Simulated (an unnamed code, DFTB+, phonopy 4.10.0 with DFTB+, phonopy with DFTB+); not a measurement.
# SnS (F-43m): a ladder of cost for phonons, part 2 of 4

Aim: how near do cheap force models come to DFT for the phonons of SnS (F-43m)?

unnamed code; DFT PBEsol, scalar-relativistic, plane waves, PAW (first level; the others are named where they enter).

So far. Step 4 (Relaxing the cell and atoms): Little changed from the start: no atom moved by 0.005 Å and no cell edge by 0.1 %. Step 5 (Tight relaxation): The pressure is down to 7.3e-6 GPa, small enough for phonons.

**6. Reference phonons by linear response**

Linear response needs no supercell and no finite shift, so it serves as the reference.

File input.yaml:

```yaml
crystal:
  lattice:
    - [-3.2095555966, 0.0, 3.2095555966]
    - [0.0, 3.2095555966, 3.2095555966]
    - [-3.2095555966, 3.2095555966, 0.0]
  atoms:
    - { symbol: Sn, position: [0.0, 0.0, 0.0] }
    - { symbol: S, position: [0.75, 0.75, 0.75] }
kpoints:
  mp_grid: { grid: [12, 12, 12] }
hamiltonian:
  xc: pbesol
scf:
  occupations: { method: methfessel_paxton, width: 0.15 }
output:
  eigenvalues: true
phonons:
  method: dfpt
  qmesh: [3, 3, 3]
  temperatures: { t_max: 1000, t_step: 50 }
  qpath:
    path:
      - [[0.0, 0.0, 0.0], [0.0, 0.5, 0.5], [0.0, 0.625, 0.375]]
      - [[-0.375, 0.375, 0.0], [0.0, 0.0, 0.0], [0.0, 0.5, 0.0], [-0.25, 0.5, 0.25], [0.0, 0.5, 0.5]]
    npoints: 12
```

The run is started by

```console
$ dft run input.yaml --threads 2 --pin off --max-ram 5120MiB --backend cpu --events-out ev --progress --plain --runs-dir out
```

Numbers of over 12 decimals in the logs are rounded to 6 here.

What it wrote:

```text
Warning: phonons: the dynamical matrix that this run interpolates holds no multipole term above the dipole-dipole one, and a site of this crystal is no centre of inversion, so its interpolated transverse optical and acoustic branches and sound speeds can stay off near Gamma, and the density of states and the thermodynamics with them. What a run solves at a wave vector of phonons.qpoints, Gamma apart, where the deck admits one, is free of this, and under fd what a larger phonons.supercell samples
[...]
Crystal: 2 atoms, lattice volume = 66.125 Å³
Basis set: ecut = 420 eV, 1291 PW (Γ), exchange–correlation on 64×64×64 points (8 copies of the dense FFT grid, shifted against one another)
Bands: 14, of which v1, the nominal top of the filled ones, is band 10 counted from 1 (9 counted from 0)
Symmetry: 24 space group operations
k-points: 72 of 1728 (time reversal used)
[...]
SCF iter   1: F=—  HF=-6834.895025 eV  |F-HF|=—  |Δ(HF+E_count)|=         —  Δρ=2.28e-3  dr2=4.15e-3  ethr=1.77e-3  ⟨swp⟩=5.5  Hψ=5713  notcnv=0
[...]
SCF iter  10: F=-6834.893963 eV  HF=-6834.893963 eV  |F-HF|=2.09e-11  |Δ(HF+E_count)|=  3.39e-10  S|Δr|=    0.00e0  Δρ=8.35e-8  dr2=7.32e-12  ethr=1.00e-12  ⟨swp⟩=4.9  Hψ=4682  notcnv=0
SCF 1 converged in 10 iterations: F = -6834.893963 eV  dr2 = 7.32e-12
[...]
SCF iter   5: F=-6834.893963 eV  HF=-6834.893963 eV  |F-HF|=9.09e-13  |Δ(HF+E_count)|=  2.73e-12  S|Δr|=    0.00e0  Δρ=1.02e-7  dr2=3.51e-12  ethr=1.00e-12  ⟨swp⟩=2.7  Hψ=2715  notcnv=0
SCF 2 converged in 5 iterations: F = -6834.893963 eV  dr2 = 3.51e-12
phonons: the bands overlap, so this run is a metal and interpolates without the dipole-dipole term. If the crystal is really an insulator or semiconductor, its LO-TO splitting is missing
NSCF: frozen V_eff on 72 k-points
WARN: eigensolver did not converge in 3 slots of this pass, the one above among them; of largest residual over every band (k=3): 1 band(s) unlocked (lowest unlocked band 13, counted from 0; max residual 3.71e-6 eV among the unlocked bands, 3.71e-6 eV over every band); of lowest unlocked band (k=2): band 13
[...]
DFPT response loops at q = (0, 0, 0) (fractional): preconditioner auto → Kerker (q_TF=auto, 2.235 Å⁻¹) (partly filled bands, converged f_vac=0.098); β = 1.00, the filter's whole step (`scf.mixing.beta` (0.50) is not read by the response loops under this deck's `scf.mixing.preconditioner`; to damp them name `kerker` or `kerker_dos`, under which they read `scf.mixing.beta`, and type it under 1.00, their step now; both keys bind the ground state too); Broyden in place of MSR1
[...]
SCF converged after 10 iterations
[...]
Free energy (F): -6834.893963 eV
[...]
Internal energy: -6834.894820 eV  (E = F + TS)
E sigma→0 (E₀):  -6834.894177 eV
Entropy (-TS):   0.000858 eV (0.429 meV/atom)
Fermi energy:    5.300598 eV
[...]
--- Band table (eV; the first three rows and the last of 72) ---
  k-point 0: bands = [... 6 lower, 0.3628, 2.7182, 2.7182, 2.7182, 7.0163, 7.0163, 7.0163, 10.6033]
  k-point 1: bands = [... 6 lower, 0.1313, 2.6768, 2.6768, 2.8622, 6.9611, 7.0907, 7.0907, 10.9217]
  k-point 2: bands = [... 6 lower, -0.3936, 2.5702, 2.5702, 3.1055, 6.9674, 7.2768, 7.2768, 11.6024]
  k-point 71: bands = [... 6 lower, -2.2337, 1.1600, 1.2400, 5.3429, 7.2711, 7.2724, 9.5844, 10.5445]
--- Phonons (Γ-DFPT): 2 representative perturbations + reference (Σ response iterations 6) ---
  ASR residual: 1.133e-4 → 0.000e0 eV/Å²; symmetrization residual: 1.165e-5 eV/Å²
  ASR residual per site (eV/Å²): 1.13e-4 1.67e-5
  Γ frequencies (cm⁻¹): 0.00 0.00 0.00 152.30 152.30 152.30
--- Phonons (arbitrary-q DFPT): 4 irreducible q on the 3×3×3 mesh ---
  q = [0.0000, 0.0000, 0.0000] (star 1, of the zone-centre solve; hermiticity 1.08e-5, symmetrization 1.07e-11): -0.00 0.00 0.00 152.30 152.30 152.30
  q = [0.0000, 0.0000, 0.3333] (star 8, 2 solved perturbations on 936 of 1728 k-point pairs; hermiticity 2.25e-6, symmetrization 7.41e-12): -28.98 -28.98 74.77 138.02 138.02 186.17
  q = [0.0000, 0.3333, 0.3333] (star 6, 4 solved perturbations in 1608 linear systems a pass and spin channel, the states on 510 of 1728 k-point pairs; hermiticity 1.85e-6, symmetrization 4.50e-13): -99.22 -99.22 90.20 90.20 94.50 197.98
[...]
sum rule: each row above includes the acoustic sum rule's correction from the zone centre's row sums; it moved no ω² by more than (0.51 cm⁻¹)²
  mesh force constants: q→R imaginary residual 1.84e-16; ASR residual 1.133e-4 → 0.000e0 eV/Å²; symmetrization residual 3.553e-15 eV/Å²
  interpolated dispersion: 74 rows × 6 modes
  density of states and harmonic sums: on the 18×18×18 q-mesh, interpolated from the force constants of a 3×3×3 supercell (no non-analytic term)
  largest difference from the sums on the solved wave vectors: F 1.06e-2 eV, S 1.39e-5 and C_V 3.30e-6 eV/K
  zero-point energy: 0.030883 eV/cell   skipped modes (ω ≤ 0): 389, of them read as no rigid motion or as one in doubt: 386 (1.998e0 modes/cell left out, lowest -137.00 cm⁻¹)   left out of the sums: 3.33e-1 of the cell's modes: C_V's classical limit lies that fraction below 3 k_B per atom; for a crystal, a wire or a layer, F and S can be off by more, and a phonons.interpolated_qmesh denser along its periods is the remedy for the sampling
```

Run time: 3.2 min. Hardware: 2 threads of Intel Xeon Platinum 8488C (Sapphire Rapids), shared host; peak memory 2.1 GiB; 6.3 min of CPU time.

Numbers from this step:

```
sum-rule residual before enforcement                               : 1.13e-4 eV/Å²
lowest frequency on the path                                       : -137.0 cm⁻¹
share of modes beyond 3i cm⁻¹ on the dense interpolated mesh       : 0.3324
highest optical zone-centre mode (no LO-TO term)                   : 152.3 cm⁻¹
lowest optical zone-centre mode                                    : 152.3 cm⁻¹
lowest mode on the q mesh (acoustic ones at the zone centre apart) : -99.22 cm⁻¹
```

Frequencies (cm⁻¹) at each irreducible wavevector; negative means imaginary. Frequencies by wavevector:

| q (fractions) | star | mode 1 | mode 2 | mode 3 | mode 4 | mode 5 | mode 6 |
| --- | --- | --- | --- | --- | --- | --- | --- |
| 0 0 0 | 1 | 0 | 0 | 0 | 152.3 | 152.3 | 152.3 |
| 0 0 0.3333 | 8 | -28.98 | -28.98 | 74.77 | 138 | 138 | 186.2 |
| 0 0.3333 0.3333 | 6 | -99.22 | -99.22 | 90.2 | 90.2 | 94.5 | 198 |
| 0 0.3333 -0.3333 | 12 | -98.41 | -63.32 | 85.28 | 100.9 | 114.1 | 184.8 |

No LO-TO term; unit eigenvectors of the mass-weighted matrix. Modes at Γ, with each element's share of the kinetic energy:

| mode | frequency (cm⁻¹) | symmetry | Sn % | S % |
| --- | --- | --- | --- | --- |
| 1 | 0.0 | T2 | 79 | 21 |
| 2 | 0.0 | T2 | 79 | 21 |
| 3 | 0.0 | T2 | 79 | 21 |
| 4 | 152.3 | T2 | 21 | 79 |
| 5 | 152.3 | T2 | 21 | 79 |
| 6 | 152.3 | T2 | 21 | 79 |

Displacements in mode 5 (152.3 cm⁻¹), the largest set to 1:
```
Sn1  0.00 -0.27 -0.15
S2   0.00  1.00  0.56
```

The lowest mode on the 3×3×3 mesh, acoustic ones at Γ apart, is imaginary, 99i cm⁻¹.

**7. Forces on displaced supercells, DFTB+ GFN1-xTB**

Moving one atom of a 3×3×3 supercell by 0.02 Å and reading all forces gives a row of force constants; symmetry keeps the number of cells small. Extended tight binding keeps a minimal basis and fitted matrix elements, to save cost against DFT; its parameters were fitted to molecules.

This step: GFN1-xTB tight binding, periodic (DFTB+ 25.1).

File forces.py:

```python
import os
import numpy as np
from ase.io import read, write
from ase.units import Rydberg
from ase.calculators.dftb import Dftb
from glob import glob

def calculator(label):
    return Dftb(label=label, directory=label, kpts={'size': (4, 4, 4), 'gamma': True}, Hamiltonian_='xTB', Hamiltonian_Method='GFN1-xTB', Hamiltonian_SCCTolerance=1e-8, Hamiltonian_MaxSCCIterations=200, Hamiltonian_Filling='Fermi { Temperature [K] = 1160 }', Hamiltonian_Mixer='Broyden { MixingParameter = 0.1 }')

forces = []
for name in sorted(glob('POSCAR-*')):
    atoms = read(name, format='vasp')
    atoms.calc = calculator(name.replace('POSCAR', 'disp'))
    forces.append(atoms.get_forces())
    print(name, 'energy', round(atoms.get_potential_energy(), 6), 'eV  largest force', round(float(abs(forces[-1]).max()), 5), 'eV/A', flush=True)
np.save('forces.npy', np.array(forces))
```

File POSCAR:

```
Sn S 
 1.0000000000000000
    -3.2095555965586069   -0.0000000000000000    3.2095555965586069
     0.0000000000000000    3.2095555965586069    3.2095555965586069
    -3.2095555965586069    3.2095555965586069   -0.0000000000000000
 Sn  S  
   1   1
Direct
  0.0000000000000000 -0.0000000000000000  0.0000000000000000
  0.7499999999999999  0.7499999999999999  0.7499999999999999
```

File displace.py:

```python
import phonopy
from phonopy.interface.calculator import read_crystal_structure, write_supercells_with_displacements
cell, info = read_crystal_structure('POSCAR', interface_mode='vasp')
ph = phonopy.Phonopy(cell, supercell_matrix=[3, 3, 3], primitive_matrix='P')
ph.generate_displacements(distance=0.02)
write_supercells_with_displacements('vasp', ph.supercell, ph.supercells_with_displacements)
ph.save('phonopy_disp.yaml')
print(len(ph.supercells_with_displacements), 'displaced supercells of', len(ph.supercell), 'atoms')
```

The run is started by

```console
$ python displace.py
$ OMP_NUM_THREADS=2 python forces.py
```

What it wrote:

```text
POSCAR-001 energy -4645.270881 eV  largest force 0.07409 eV/A
POSCAR-002 energy -4645.271147 eV  largest force 0.05486 eV/A
```

The largest force components lie between 0.055 and 0.074 eV/Å.

**8. From forces to phonons, DFTB+ GFN1-xTB**

Forces over shifts give the constants, symmetry fills in the rest, and the drift of the forces is removed so that the acoustic modes vanish at Γ. Only wavevectors that fit the supercell are exact.

File phonons.py:

```python
import numpy as np
import phonopy

ph = phonopy.load('phonopy_disp.yaml', produce_fc=False, is_nac=False)
f = np.load('forces.npy')
ph.forces = f - f.mean(axis=1, keepdims=True)
ph.produce_force_constants()
ph.symmetrize_force_constants()
ph.run_mesh([3, 3, 3], is_gamma_center=True)
m = ph.get_mesh_dict()
for q, w, x in zip(m['qpoints'], m['weights'], m['frequencies']):
    print('q', np.round(q, 4), 'weight', w, 'THz', np.round(x, 3))
ph.run_mesh([15, 15, 15], is_gamma_center=True)
ph.run_thermal_properties(temperatures=[100, 300], cutoff_frequency=0.05)
for t, F, S, C in zip(*ph.thermal_properties.thermal_properties):
    print(f'T {t:.0f} K  F {F:.3f} kJ/mol  S {S:.3f} J/K/mol  Cv {C:.3f} J/K/mol')
```

The run is started by

```console
$ python phonons.py
```

What it wrote:

```text
<dir> DeprecationWarning: get_mesh_dict() is deprecated. Use the mesh property to access the Mesh result object; its qpoints, weights, frequencies, eigenvectors, and group_velocities attributes replace the dict keys.
  m = ph.get_mesh_dict()
q [0. 0. 0.] weight 1 THz [0.    0.    0.    5.889 5.889 5.889]
q [0.3333 0.     0.    ] weight 8 THz [0.914 0.914 3.087 5.464 5.464 7.776]
q [0.3333 0.3333 0.    ] weight 6 THz [0.848 0.848 3.394 4.553 4.553 8.093]
q [-0.3333  0.3333  0.    ] weight 12 THz [1.094 1.342 3.675 4.046 4.685 7.834]
T 100 K  F 2.752 kJ/mol  S 36.857 J/K/mol  Cv 34.356 J/K/mol
T 300 K  F -9.769 kJ/mol  S 82.132 J/K/mol  Cv 45.415 J/K/mol
```

Numbers from this step:

```yaml
share_of_modes_beyond_3i_cm_minus1_on_the_dense_interpolated_mesh: 0.0486
lowest_frequency_on_the_path: -29.44 cm⁻¹
highest_optical_zone_centre_mode_no_lo_to_term: 196.4 cm⁻¹
lowest_optical_zone_centre_mode: 196.4 cm⁻¹
lowest_mode_on_the_q_mesh_acoustic_ones_at_the_zone_centre_apart: 28.28 cm⁻¹
```

No LO-TO term; unit eigenvectors of the mass-weighted matrix. Modes at Γ, with each element's share of the kinetic energy:

| mode | frequency (cm⁻¹) | symmetry | Sn % | S % |
| --- | --- | --- | --- | --- |
| 1 | 0.0 | T2 | 79 | 21 |
| 2 | 0.0 | T2 | 79 | 21 |
| 3 | 0.0 | T2 | 79 | 21 |
| 4 | 196.4 | T2 | 21 | 79 |
| 5 | 196.4 | T2 | 21 | 79 |
| 6 | 196.4 | T2 | 21 | 79 |

Frequencies (cm⁻¹) at each irreducible wavevector; negative means imaginary. Frequencies by wavevector:

| q (fractions) | star | mode 1 | mode 2 | mode 3 | mode 4 | mode 5 | mode 6 |
| --- | --- | --- | --- | --- | --- | --- | --- |
| 0 0 0 | 1 | 0 | 0 | 0 | 196.4 | 196.4 | 196.4 |
| 0.3333 0 0 | 8 | 30.47 | 30.47 | 103 | 182.2 | 182.2 | 259.4 |
| 0.3333 0.3333 0 | 6 | 28.28 | 28.28 | 113.2 | 151.9 | 151.9 | 270 |
| -0.3333 0.3333 0 | 12 | 36.48 | 44.78 | 122.6 | 134.9 | 156.3 | 261.3 |

Phonopy, no LO-TO term. The phonon branches at the labelled points (cm⁻¹):

| point | branch 1 | branch 2 | branch 3 | branch 4 | branch 5 | branch 6 |
| --- | --- | --- | --- | --- | --- | --- |
| Γ | 0 | 0 | 0 | 196 | 196 | 196 |
| halfway | -17 | -17 | 90 | 177 | 177 | 258 |
| X | 47 | 47 | 110 | 110 | 138 | 271 |
| halfway | 37 | 50 | 112 | 118 | 137 | 269 |
| U | 29 | 50 | 117 | 135 | 140 | 264 |
| jump to K | 29 | 50 | 117 | 135 | 140 | 264 |
| halfway | -12 | 12 | 92 | 180 | 190 | 253 |
| Γ | 0 | 0 | 0 | 196 | 196 | 196 |
| halfway | 8 | 8 | 73 | 190 | 190 | 248 |
| L | 50 | 50 | 138 | 170 | 170 | 260 |
| halfway | 45 | 45 | 132 | 145 | 160 | 261 |
| W | 32 | 33 | 127 | 128 | 133 | 264 |
| halfway | 41 | 41 | 118 | 118 | 136 | 268 |
| X | 47 | 47 | 110 | 110 | 138 | 271 |

The phonon branches as a text plot (rows in cm⁻¹):

```
    266 |       *************                 *******************
    253 |     **             ****           **
    241 |    *                   **        *
    228 |                          *      *
    215 |   *                       *    *
    203 | **                        *** *
    190 |******                ***************
    178 |      *             ** *             ***
    165 |       *           *  *                 ******
    153 |        *        ** **                      * *
    140 |         * *********                    **** * **  *****
    128 |         **    * ***                   *    ********
    115 |        *  ******   **                *             ****
    102 |       *              *              *
     90 |      *                *            *
     77 |     *                  *          *
     65 |    *                    *
     52 |   *        *******               *     *****          *
     40 |         *** **  *****    *      *    **     **********
     27 |  *     *      **    **    *    *    *          ***
     15 | *     *              **    ** *    *
      2 |*                           ***    *
    -11 | *                     ******* ****
    -23 |  *****                 ****
         Γ           X  U|K            Γ         L        W     X
```

The phonon density of states has structure finer than the step of the table below, so its rows give means over 10 cm⁻¹, whole bins alone (the curve runs from -39 to 290 cm⁻¹). Peaks (cm⁻¹: height): S 39.7: 0.0299, 166.0: 0.0253, 261.2: 0.0778; Sn -20.4: 0.0111, 41.8: 0.0457, 132.8: 0.0497.

Phonopy on the run's constants, 15x15x15 mesh, Gaussian sigma 2.4 cm-1. Table of phonon density of states by wavenumber; means over each step; values in 1/cm⁻¹/cell:

| wavenumber (cm⁻¹) | S | Sn |
| --- | --- | --- |
| -30 | 0.00142 | 0.00406 |
| -20 | 0.00325 | 0.00924 |
| -10 | 0.00229 | 0.00658 |
| 0 | 8.2e-4 | 0.00214 |
| 10 | 0.00158 | 0.00417 |
| 20 | 0.00478 | 0.0114 |
| 30 | 0.0182 | 0.0271 |
| 40 | 0.0286 | 0.0430 |
| 50 | 0.0122 | 0.0227 |
| 60 | 3.4e-4 | 0.00143 |
| 70 | 5.1e-4 | 0.00251 |
| 80 | 5.3e-4 | 0.00295 |
| 90 | 6.8e-4 | 0.00418 |
| 100 | 8.5e-4 | 0.00618 |
| 110 | 0.00215 | 0.0111 |
| 120 | 0.00777 | 0.0279 |
| 130 | 0.0104 | 0.0437 |
| 140 | 0.0134 | 0.0206 |
| 150 | 0.0155 | 0.00943 |
| 160 | 0.0196 | 0.00948 |
| 170 | 0.0230 | 0.00939 |
| 180 | 0.0180 | 0.00687 |
| 190 | 0.0167 | 0.00569 |
| 200 | 0.00446 | 0.00136 |
| 210 | 5.5e-4 | 1.4e-4 |
| 220 | 9.1e-4 | 2.2e-4 |
| 230 | 0.00173 | 3.9e-4 |
| 240 | 0.00284 | 5.8e-4 |
| 250 | 0.00675 | 0.00111 |
| 260 | 0.0551 | 0.00337 |
| 270 | 0.0248 | 8.8e-4 |
| 280 | 3.1e-4 | 9.3e-6 |

The thermal lines of the log leave the imaginary modes out and are not taken as results.

The highest mode goes from 198 cm⁻¹ in the first level to 272 cm⁻¹ in the same cell, which was relaxed with PBEsol and not with GFN1-xTB. The imaginary modes of the first level are gone. Between the solved points the interpolation dips to 29i cm⁻¹, which a larger supercell would have to confirm.

**9. Side by side: unnamed-code PBEsol and DFTB+ GFN1-xTB**

Modes are matched by rank at each shared wavevector, so modes of unlike symmetry can be paired where their order differs.

Worked out from the results:

* root-mean-square difference: 71.83 cm⁻¹
* largest difference: 134.9 cm⁻¹
* root-mean-square difference on the path: 80 cm⁻¹
* largest difference on the path: 183.9 cm⁻¹

The 12 of 21 modes that differ most. Frequencies side by side:

| q (reciprocal lattice) | mode | unnamed-code PBEsol (cm⁻¹) | DFTB+ GFN1-xTB (cm⁻¹) |
| --- | --- | --- | --- |
| 0 0 0.3333 | 1 | -28.98 | 30.47 |
| 0 0 0.3333 | 2 | -28.98 | 30.47 |
| 0 0 0.3333 | 4 | 138 | 182.2 |
| 0 0 0.3333 | 6 | 186.2 | 259.4 |
| 0 0.3333 0.3333 | 1 | -99.22 | 28.28 |
| 0 0.3333 0.3333 | 2 | -99.22 | 28.28 |
| 0 0.3333 0.3333 | 4 | 90.2 | 151.9 |
| 0 0.3333 0.3333 | 5 | 94.5 | 151.9 |
| 0 0.3333 0.3333 | 6 | 198 | 270 |
| 0 0.3333 -0.3333 | 1 | -98.41 | 36.48 |
| 0 0.3333 -0.3333 | 2 | -63.32 | 44.78 |
| 0 0.3333 -0.3333 | 6 | 184.8 | 261.3 |

Lines: unnamed-code PBEsol. The phonon branches at the labelled points (cm⁻¹):

| point | branch 1 | branch 2 | branch 3 | branch 4 | branch 5 | branch 6 |
| --- | --- | --- | --- | --- | --- | --- |
| Γ | 0 | 0 | 0 | 152 | 152 | 152 |
| halfway | -70 | -70 | 76 | 115 | 115 | 193 |
| X | -137 | -137 | 74 | 74 | 114 | 193 |
| halfway | -131 | -124 | 76 | 76 | 115 | 191 |
| U | -114 | -88 | 81 | 86 | 115 | 187 |
| K | -114 | -88 | 81 | 86 | 115 | 187 |
| halfway | -62 | -33 | 71 | 127 | 143 | 183 |
| Γ | 0 | 0 | 0 | 152 | 152 | 152 |
| halfway | -33 | -33 | 47 | 143 | 143 | 180 |
| L | 9 | 9 | 111 | 133 | 133 | 182 |
| halfway | -71 | -47 | 95 | 108 | 114 | 186 |
| W | -110 | -90 | 81 | 85 | 116 | 185 |
| halfway | -124 | -116 | 76 | 78 | 115 | 190 |
| X | -137 | -137 | 74 | 74 | 114 | 193 |

The same for DFTB+ GFN1-xTB:

| point | branch 1 | branch 2 | branch 3 | branch 4 | branch 5 | branch 6 |
| --- | --- | --- | --- | --- | --- | --- |
| Γ | 0 | 0 | 0 | 196 | 196 | 196 |
| X | 47 | 47 | 110 | 110 | 138 | 271 |
| U | 29 | 50 | 117 | 135 | 140 | 264 |
| K | 29 | 50 | 117 | 135 | 140 | 264 |
| Γ | 0 | 0 | 0 | 196 | 196 | 196 |
| L | 50 | 50 | 138 | 170 | 170 | 260 |
| W | 32 | 33 | 127 | 128 | 133 | 264 |
| X | 47 | 47 | 110 | 110 | 138 | 271 |

The first set of phonon branches as a text plot (rows in cm⁻¹):

```
    263 |
    246 |
    229 |
    212 |
    195 |      ***********                                   ****
    178 |    **           *********        ******************
    161 | ***                      **** ***
    144 |*****                 *****************
    127 |     *              ** **              *****
    110 |      *  **************                 ****************
     93 |       **        *****                **    ******
     76 |      *  **********   **             *          ********
     59 |    **                  *           *
     42 |   *                     *        **
     25 |  *                       **     *
      8 |**                          *****       **
     -9 | *                         *** *       * **
    -26 |  *                    *****    *******    *
    -43 |   **               ***  **                 **
    -60 |     *             *  ***                   * *
    -77 |      **         ** **                       * **
    -94 |        *       ****                          ** ***
   -111 |         *     **                               *****
   -128 |          ******                                    ****
         Γ           X   K             Γ         L        W     X
```

Differences on the mesh leave out the acoustic modes at Γ and count each listed wavevector once.

The largest difference on the solved modes is 134.9 cm⁻¹, 68 % of the first level's highest frequency, between 98i and 36 cm⁻¹ as paired by rank.

[end of part 2 of 4]

[Host names and launcher messages were left out of these logs when they were recorded.]

[Logs are printed without paths, hosts, clocks, repeated set-up lines and the standing remarks that a program may print on its own settings, such as how far it seeks lower states.]

[Hosts, paths, dates, database ids (printed as entryN), source tags and the programs' standing remarks are cut or masked in the printed files.]
